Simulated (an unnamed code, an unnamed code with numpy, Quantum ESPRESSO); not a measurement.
# Quantum ESPRESSO and the unnamed code on the carriers of CdF2, part 4 of 4

Wanted: the same band-edge quantities of CdF2 from two programs at one cell.

Quantum ESPRESSO 7.5 and the unnamed code; DFT LDA, scalar-relativistic, plane waves, GBRV ultrasoft pseudopotentials (the session's first sound run).

So far, mean eps_0 (ions relaxed, fixed cell): step 8 (modes, infrared intensities and the static constant …) 7.75.

**9. Bands over the whole zone, the unnamed code**

This step: DFT LDA, scalar-relativistic, plane waves, PAW (unnamed code).

input.yaml

```yaml
crystal:
  lattice:
    - [0.0, 2.653749197, 2.653749197]
    - [2.653749197, 0.0, 2.653749197]
    - [2.653749197, 2.653749197, 0.0]
  atoms:
    - { symbol: Cd, position: [0.0, 0.0, 0.0] }
    - { symbol: F, position: [0.25, 0.25, 0.25] }
    - { symbol: F, position: [0.75, 0.75, 0.75] }
kpoints:
  mp_grid: { grid: [6, 6, 6] }
  band_path:
    path:
      - [[0.0, 0.0, 0.0], [0.5, 0.0, 0.5], [0.625, 0.25, 0.625]]
      - [[0.375, 0.375, 0.75], [0.0, 0.0, 0.0], [0.5, 0.5, 0.5], [0.5, 0.25, 0.75], [0.5, 0.0, 0.5]]
    npoints: 8
hamiltonian:
  xc: lda
scf:
  occupations: { method: gaussian, width: 0.01 }
  n_extra_bands: 9
output:
  eigenvalues: true
  boltztrap: { nscf_kmesh: [18, 18, 18] }
checkpoint:
  read: start.run
  write: ck
  compress: false
  write_wavefunctions: false
  write_every: 100000
```

Started as:

```sh
$ dft run input.yaml --threads 4 --pin off --max-ram 9216MiB --backend cpu --events-out ev --progress --plain --runs-dir out
```

Numbers of over 12 decimals in the logs are rounded to 6 here.

The log of the run:

```text
scf.n_extra_bands = 9 over 17 filled bands (N_el = 34.0): the run solves 26 bands
Engine: dft, aarch64-unknown-linux-gnu
Pseudopotentials: kind: paw
Pseudopotential: Cd, paw, valence charge 20, recommended cutoff 420 eV (normal), Cd.paw
Pseudopotential: F, paw, valence charge 7, recommended cutoff 420 eV (normal), F.paw
Functional definition: SPW92
  exchange = slater_x
  correlation = pw_c
Crystal: 3 atoms, lattice volume = 37.377 Å³
[...]
--- Band table (eV; the first three rows and the last of 16) ---
  k-point 0: bands = [... 13 lower, 5.5779, 6.3020, 6.3020, 6.3020, 9.6881, 19.2291, 19.2291, 19.2291, ... 5 higher]
  k-point 1: bands = [... 13 lower, 5.4071, 5.9966, 6.2956, 6.2956, 10.7077, 18.1072, 19.6691, 19.6691, ... 5 higher]
  k-point 2: bands = [... 13 lower, 4.9374, 5.0006, 6.3359, 6.3359, 12.6644, 16.6132, 20.6654, 20.6654, ... 5 higher]
  k-point 15: bands = [... 13 lower, 4.3258, 5.8078, 6.0072, 6.6943, 14.8846, 17.3773, 17.9782, 19.5816, ... 5 higher]
[key lines of the parts left out:]
SCF converged after 2 iterations
Free energy (F): -9706.350994 eV
Fermi energy:    8.191226 eV
```

Run time: 2.1 s. Hardware: 4 threads of Arm Neoverse V1, shared host; peak memory 0.33 GiB.

Numbers from this step:

- free energy: -9706.3510 eV
- energy per atom: -3235.4503 eV
- gap on the ground-state mesh: 2.994 eV
- direct gap on the ground-state mesh: 3.386 eV

Electronic bands along the path, in eV, zero at the Fermi level of the run; v1 is the highest filled band, c1 the lowest empty one:

| point | v4 | v3 | v2 | v1 | c1 |
| --- | --- | --- | --- | --- | --- |
| Γ | -2.61 | -1.89 | -1.89 | -1.89 | 1.50 |
| halfway | -3.47 | -1.97 | -1.80 | -1.80 | 3.81 |
| X | -4.63 | -2.10 | -1.57 | -1.57 | 6.63 |
| halfway | -4.32 | -2.17 | -1.74 | -1.60 | 6.65 |
| U | -3.89 | -2.57 | -1.89 | -1.67 | 6.60 |
| jump to K | -3.89 | -2.57 | -1.89 | -1.67 | 6.60 |
| halfway | -3.06 | -2.63 | -1.92 | -1.87 | 4.13 |
| Γ | -2.61 | -1.89 | -1.89 | -1.89 | 1.50 |
| halfway | -3.00 | -2.64 | -1.88 | -1.88 | 3.47 |
| L | -3.56 | -3.56 | -1.82 | -1.82 | 5.81 |
| halfway | -3.57 | -3.11 | -1.98 | -1.70 | 6.19 |
| W | -3.13 | -3.13 | -2.21 | -1.48 | 6.71 |
| halfway | -4.19 | -2.16 | -2.06 | -1.52 | 6.67 |
| X | -4.63 | -2.10 | -1.57 | -1.57 | 6.63 |

The electronic bands as a text plot (rows in eV):

```
    6.5 |          +++++++++                           ++++++++++
    6.0 |                   ++                   ++++++
    5.5 |         +                             +
    5.0 |                     ++               +
    4.5 |       ++
    4.0 |     ++                +            ++
    3.5 |                                   +
    3.0 |    +                   ++
    2.5 |                          ++      +
    2.0 |  ++                            ++
    1.5 |++                          ++++
    1.0 |
    0.5 |
    0.1 |
   -0.4 |
   -0.9 |
   -1.4 |         ********                             **********
   -1.9 |************************************************    ****
   -2.4 |*             ****     ***  ****  **            ****
   -2.9 | ****             *  ********  *******       ******
   -3.4 |  ** **           ******  **      * ************* *
   -3.9 |    *****       ***     **         *   *********   *
   -4.4 |       ***********     *            *******     ********
   -4.9 |          *************                    *************
         Γ           X  U|K            Γ         L        W     X
```

The path shows an indirect gap of 2.97 eV (valence top at W, conduction bottom at Γ). The least direct gap is 3.39 eV.

**10. Effective masses, the unnamed code**

input.yaml, the sections that differ from step 9:

```yaml
kpoints:
  mp_grid: { grid: [6, 6, 6] }
output:
  eigenvalues: true
  eigenstates:
    kpoints:
      - [0.0, 0.0, 0.0]
      - [0.0, 0.003378858, 0.003378858]
      - [0.003378858, 0.0, 0.003378858]
      - [0.003378858, 0.003378858, 0.0]
      - [0.002389214, 0.002389214, 0.004778427]
      - [-0.002389214, 0.002389214, 0.0]
      - [0.002389214, 0.004778427, 0.002389214]
      - [-0.002389214, 0.0, 0.002389214]
      [... 151 more points cut here ...]
# crystal, hamiltonian, scf, checkpoint: as in step 9
```

The log of the run:

```text
[...]
Crystal: 3 atoms, lattice volume = 37.377 Å³
Basis set: ecut = 420 eV, 725 PW (Γ)
Bands: 26, of which v1, the nominal top of the filled ones, is band 17 counted from 1 (16 counted from 0)
Symmetry: 48 space group operations
[...]
k-points: 16 of 216
[...]
--- Band table (eV; the first three rows and the last of 16) ---
  k-point 0: bands = [... 13 lower, 5.5779, 6.3020, 6.3020, 6.3020, 9.6881, 19.2291, 19.2291, 19.2291, ... 5 higher]
  k-point 1: bands = [... 13 lower, 5.4071, 5.9966, 6.2956, 6.2956, 10.7077, 18.1072, 19.6691, 19.6691, ... 5 higher]
  k-point 2: bands = [... 13 lower, 4.9374, 5.0006, 6.3359, 6.3359, 12.6644, 16.6132, 20.6654, 20.6654, ... 5 higher]
  k-point 15: bands = [... 13 lower, 4.3258, 5.8078, 6.0072, 6.6943, 14.8846, 17.3773, 17.9782, 19.5816, ... 5 higher]
[key lines of the parts left out:]
SCF converged after 2 iterations
Free energy (F): -9706.350994 eV
Fermi energy:    8.191226 eV
```

It took 1.5 s on 4 threads; peak memory 0.31 GiB; 5.1 s of CPU time.

Numbers from this step:

```yaml
gap: 2.972 eV
least_direct_gap_at_the_extrema: 3.386 eV
```

Principal masses from central differences at 0.008 and 0.03 1/Å; none where several bands meet, where no mass tensor could be fitted or where the gap at the point is too small for a parabola. Band extrema:

```csv
band,point,k1,k2,k3,valleys in the zone,degeneracy,E - E_VBM (eV),direct gap there (eV),m1 (m_e),m2 (m_e),m3 (m_e),DOS mass of one valley (m_e),conductivity mass (m_e),non-parabolicity (1/eV)
conduction,Γ,0,0,0,1,1,2.972,3.386,0.369,0.369,0.369,0.369,0.369,-
valence,W,0.25,-0.5,-0.25,6,1,0,8.189,2.16,2.16,6.51,3.12,2.78,-
valence,Γ,0,0,0,1,3,-0.4143,3.386,-,-,-,-,-,-
```

Cartesian directions of the cell. Directional masses, by row:

| band | point | branch from the edge | offset from the edge (eV) | m along 100 (m_e) | m along 010 (m_e) | m along 001 (m_e) | m along 110 (m_e) | m along 101 (m_e) | m along 011 (m_e) | m along 111 (m_e) |
| --- | --- | --- | --- | --- | --- | --- | --- | --- | --- | --- |
| conduction | Γ | 1 | 0 | 0.369 | 0.369 | 0.369 | 0.369 | 0.369 | 0.369 | 0.369 |
| valence | W | 1 | 0 | 2.16 | 6.53 | 2.16 | 3.24 | 2.16 | 3.24 | 2.78 |
| valence | Γ | 1 | 0 | 18.3 | 18.3 | 18.3 | - | - | - | 18 |
| valence | Γ | 2 | 0 | 6.26 | 6.26 | 6.26 | 5.94 | 5.94 | 5.94 | 18 |
| valence | Γ | 3 | 0 | 6.26 | 6.26 | 6.26 | 4.73 | 4.73 | 4.73 | 3.64 |

The refined gap is 2.972 eV, 22 meV under the value on the ground-state mesh, which misses an extremum.

**11. Transport from the interpolated bands, the unnamed code**

This step: DFT LDA, scalar-relativistic, plane waves, PAW (unnamed code with numpy post-processing).

This step gave:

* hole density-of-states mass at 300 K: 11.1 m_e, all valleys
* electron density-of-states mass at 300 K: 0.374 m_e, all valleys; rough where light
* gap used: 2.972 eV

Mean of the diagonal. The Seebeck coefficient by n-type doping:

```
n-type doping (cm^-3)  300 K (μV/K)  600 K (μV/K)  900 K (μV/K)
               1.0e17          -564          -655          -708
               1.0e18          -367          -457          -510
               3.0e18          -275          -363          -416
               1.0e19          -180          -263          -314
               3.0e19          -107          -177          -225
               1.0e20         -52.2         -98.9          -137
               3.0e20         -26.5         -52.2         -76.6
               1.0e21         -13.2         -25.4             -
```

Mean of the diagonal. The Seebeck coefficient by p-type doping:

```csv
p-type doping (cm^-3),300 K (μV/K),600 K (μV/K),900 K (μV/K)
1.0e17,1000,1076,1118
1.0e18,801,878,919
3.0e18,707,783,824
1.0e19,603,679,721
3.0e19,509,585,626
1.0e20,405,481,522
3.0e20,312,387,428
1.0e21,214,284,325
```

Settings: bands on 18×18×18 points, 1247 star functions (5 a point), sums on 108×108×108; no shift of the gap.

The thermal density-of-states mass of electrons, 0.37 mₑ, agrees with 0.37 mₑ from the curvature and the valley count.

**12. Deformation potentials, the unnamed code**

This step gave:

| Item | Value |
| --- | --- |
| bulk modulus | 123.4 GPa |
| conduction volume potential | -2.09 eV, from the deepest semicore band |
| valence volume potential | 1.5 eV, from the deepest semicore band |
| C11 | 201.5 GPa |
| C12 | 84.3 GPa |
| C44 | 24.6 GPa |
| effective acoustic potentials | 2.09 eV, electrons, as the scattering model takes them: the volume part, with a shear part where a uniaxial potential or b and d were obtained; below cubic symmetry the r.m.s. over the strain directions that were run, each counted once |
| volume deformation potential of the gap | -3.589 eV, dE_gap/dlnV |
| pressure coefficient of the gap | 29.1 meV/GPa |

Central differences at +-0.005; hydro per unit volume strain; trig: xy = yz = xz; mean over a degenerate set; potential at the nuclei: smooth potential under a Gaussian of 0.2 Å, mean over atoms; neither reference gives absolute potentials. Deformation, by row:

| strain | band | point | kx (Å⁻¹) | ky (Å⁻¹) | kz (Å⁻¹) | dE/d(strain), from the electrostatic potential at the nuclei (eV) | the same from the deepest semicore band (eV) | lowest branch less the mean (eV) | highest branch less the mean (eV) |
| --- | --- | --- | --- | --- | --- | --- | --- | --- | --- |
| hydro | conduction | Γ | 0 | 0 | 0 | -4.784 | -2.09 | - | - |
| hydro | valence | W | 0 | 0.592 | -1.184 | -1.195 | 1.5 | - | - |
| zz | conduction | Γ | 0 | 0 | 0 | -4.781 | -2.092 | - | - |
| zz | valence | W | 0 | 0.592 | -1.184 | -1.509 | 1.18 | - | - |
| zz | valence | W | 0 | -1.184 | 0.592 | -0.537 | 2.152 | - | - |
| trig | conduction | Γ | 0 | 0 | 0 | 0.014 | -0.001 | - | - |
| trig | valence | W | 0 | 0.592 | -1.184 | 0.01 | -0.005 | - | - |

One per cent more volume, by uniform scaling, moves the gap of 2.97 eV by -36 meV.

**13. Zone-centre phonons and dielectric response, the unnamed code**

Phonons follow from the second derivative of the energy, found here by linear response.

This step: DFT LDA, scalar-relativistic, plane waves, PAW (unnamed code).

input.yaml, the sections that differ from step 10:

```yaml
scf:
  occupations: { method: fixed }
output:
  eigenvalues: true
phonons:
  method: dfpt
  dielectric: true
  rigid_motions: translations
# crystal, kpoints, hamiltonian: as in step 10
# checkpoint: removed
```

The log of the run:

```text
[...]
Crystal: 3 atoms, lattice volume = 37.377 Å³
Basis set: ecut = 420 eV, 725 PW (Γ), exchange–correlation on 54×54×54 points (8 copies of the dense FFT grid, shifted against one another)
Bands: 21, of which v1, the nominal top of the filled ones, is band 17 counted from 1 (16 counted from 0)
Symmetry: 48 space group operations
k-points: 46 of 216 (irreducible under 4 space group operations, time reversal used)
[...]
optical modes at Γ + LO–TO along q̂ = [1.0000, 0.0000, 0.0000]:
      ω (cm⁻¹)  modes    IR ((D/Å)²/amu)
[...]
optical modes at Γ + LO–TO along q̂ = [0.0000, 1.0000, 0.0000]:
      ω (cm⁻¹)  modes    IR ((D/Å)²/amu)
[...]
387.05      1             4.9148
  optical modes at Γ + LO–TO along q̂ = [0.0000, 0.0000, 1.0000]:
      ω (cm⁻¹)  modes    IR ((D/Å)²/amu)
        233.01      2             9.8297
        315.43      3             0.0000
        387.05      1             4.9148
[key lines of the parts left out:]
SCF converged after 7 iterations
Free energy (F): -9706.350994 eV
Fermi energy:    6.694307 eV
```

Wall time 13 s (4 threads); peak memory 0.5 GiB.

This step gave:

| Quantity | Value |
| --- | --- |
| VBM k | -0.5, 0.1667, -0.3333 |
| CBM k | 0, 0, 0 |
| point group | m-3m |

ε∞:

```
2.94 0.00 0.00
0.00 2.94 0.00
0.00 0.00 2.94
```

ε₀ (ions relaxed, fixed cell):

```
8.10 0.00 0.00
0.00 8.10 0.00
0.00 0.00 8.10
```

Born charge (rows field, columns displacement) (e), principal values of the symmetric part by kind of site:

| atom | atoms with these values | low | middle | high | mean |
| --- | --- | --- | --- | --- | --- |
| Cd1 | 1 | 2.46 | 2.46 | 2.46 | 2.46 |
| F2 | 2 | -1.23 | -1.23 | -1.23 | -1.23 |

In full for F2:

```
-1.23  0.00  0.00
 0.00 -1.23  0.00
 0.00  0.00 -1.23
```

The ions raise the dielectric constant from 2.94 to 8.10, as means over the axes. At Γ itself the modes leave out the LO-TO term; with it the longitudinal polar modes lie above their transverse partners.

**14. Results**

```
gap                                     : 2.91 (Quantum ESPRESSO), 2.97 (unnamed code) eV
electron conductivity mass              : 0.366 (Quantum ESPRESSO), 0.369 (unnamed code) mₑ
Seebeck, n-type 1e19 cm⁻³, 300 K        : -179 (Quantum ESPRESSO), -180 (unnamed code) µV/K
Seebeck, p-type 1e19 cm⁻³, 300 K        : 604 (Quantum ESPRESSO), 603 (unnamed code) µV/K
volume deformation potential of the gap : -3.49 (Quantum ESPRESSO), -3.59 (unnamed code) eV
pressure coefficient of the gap         : 27.3 (Quantum ESPRESSO), 29.1 (unnamed code) meV/GPa
bulk modulus                            : 128 (Quantum ESPRESSO), 123 (unnamed code) GPa
C44                                     : 25.9 (Quantum ESPRESSO), 24.6 (unnamed code) GPa
ε∞                                      : 2.92 (Quantum ESPRESSO), 2.94 (unnamed code)
static dielectric constant              : 7.75 (Quantum ESPRESSO), 8.10 (unnamed code)
```

What this shows: The gaps differ by 59 meV. Among the quantities of the table that exceed 0.2 in their units, and the masses, the largest relative difference is in the pressure coefficient of the gap (6 %), and the median over these 10 is 2.4 %. The programs use different potentials, which explains part of the differences. Potentials of a single edge depend on each program's reference level, so only differences of edges are ranked here. The runs shown took (CPU time) 60 s in the unnamed code, on shared hosts. The structure was relaxed in Quantum ESPRESSO beforehand. The strained runs behind the potentials are not shown. Semilocal functionals usually give gaps that are too small, and light masses that are too light along with them. Spin–orbit coupling is left out, which can shift and split bands of the heavier elements. Heavy hole masses rest on level differences of a few meV, which the changing plane-wave count disturbs at this cutoff; they can be off by a quarter.

[Launcher and loader lines and one remark on files are left out of these logs.]

[Logs are printed without paths, hosts, clocks, repeated set-up lines and the standing remarks that a program may print on its own settings, such as how far it seeks lower states.]

[Hosts, paths, dates, database ids (printed as entryN), source tags and the programs' standing remarks are cut or masked in the printed files.]
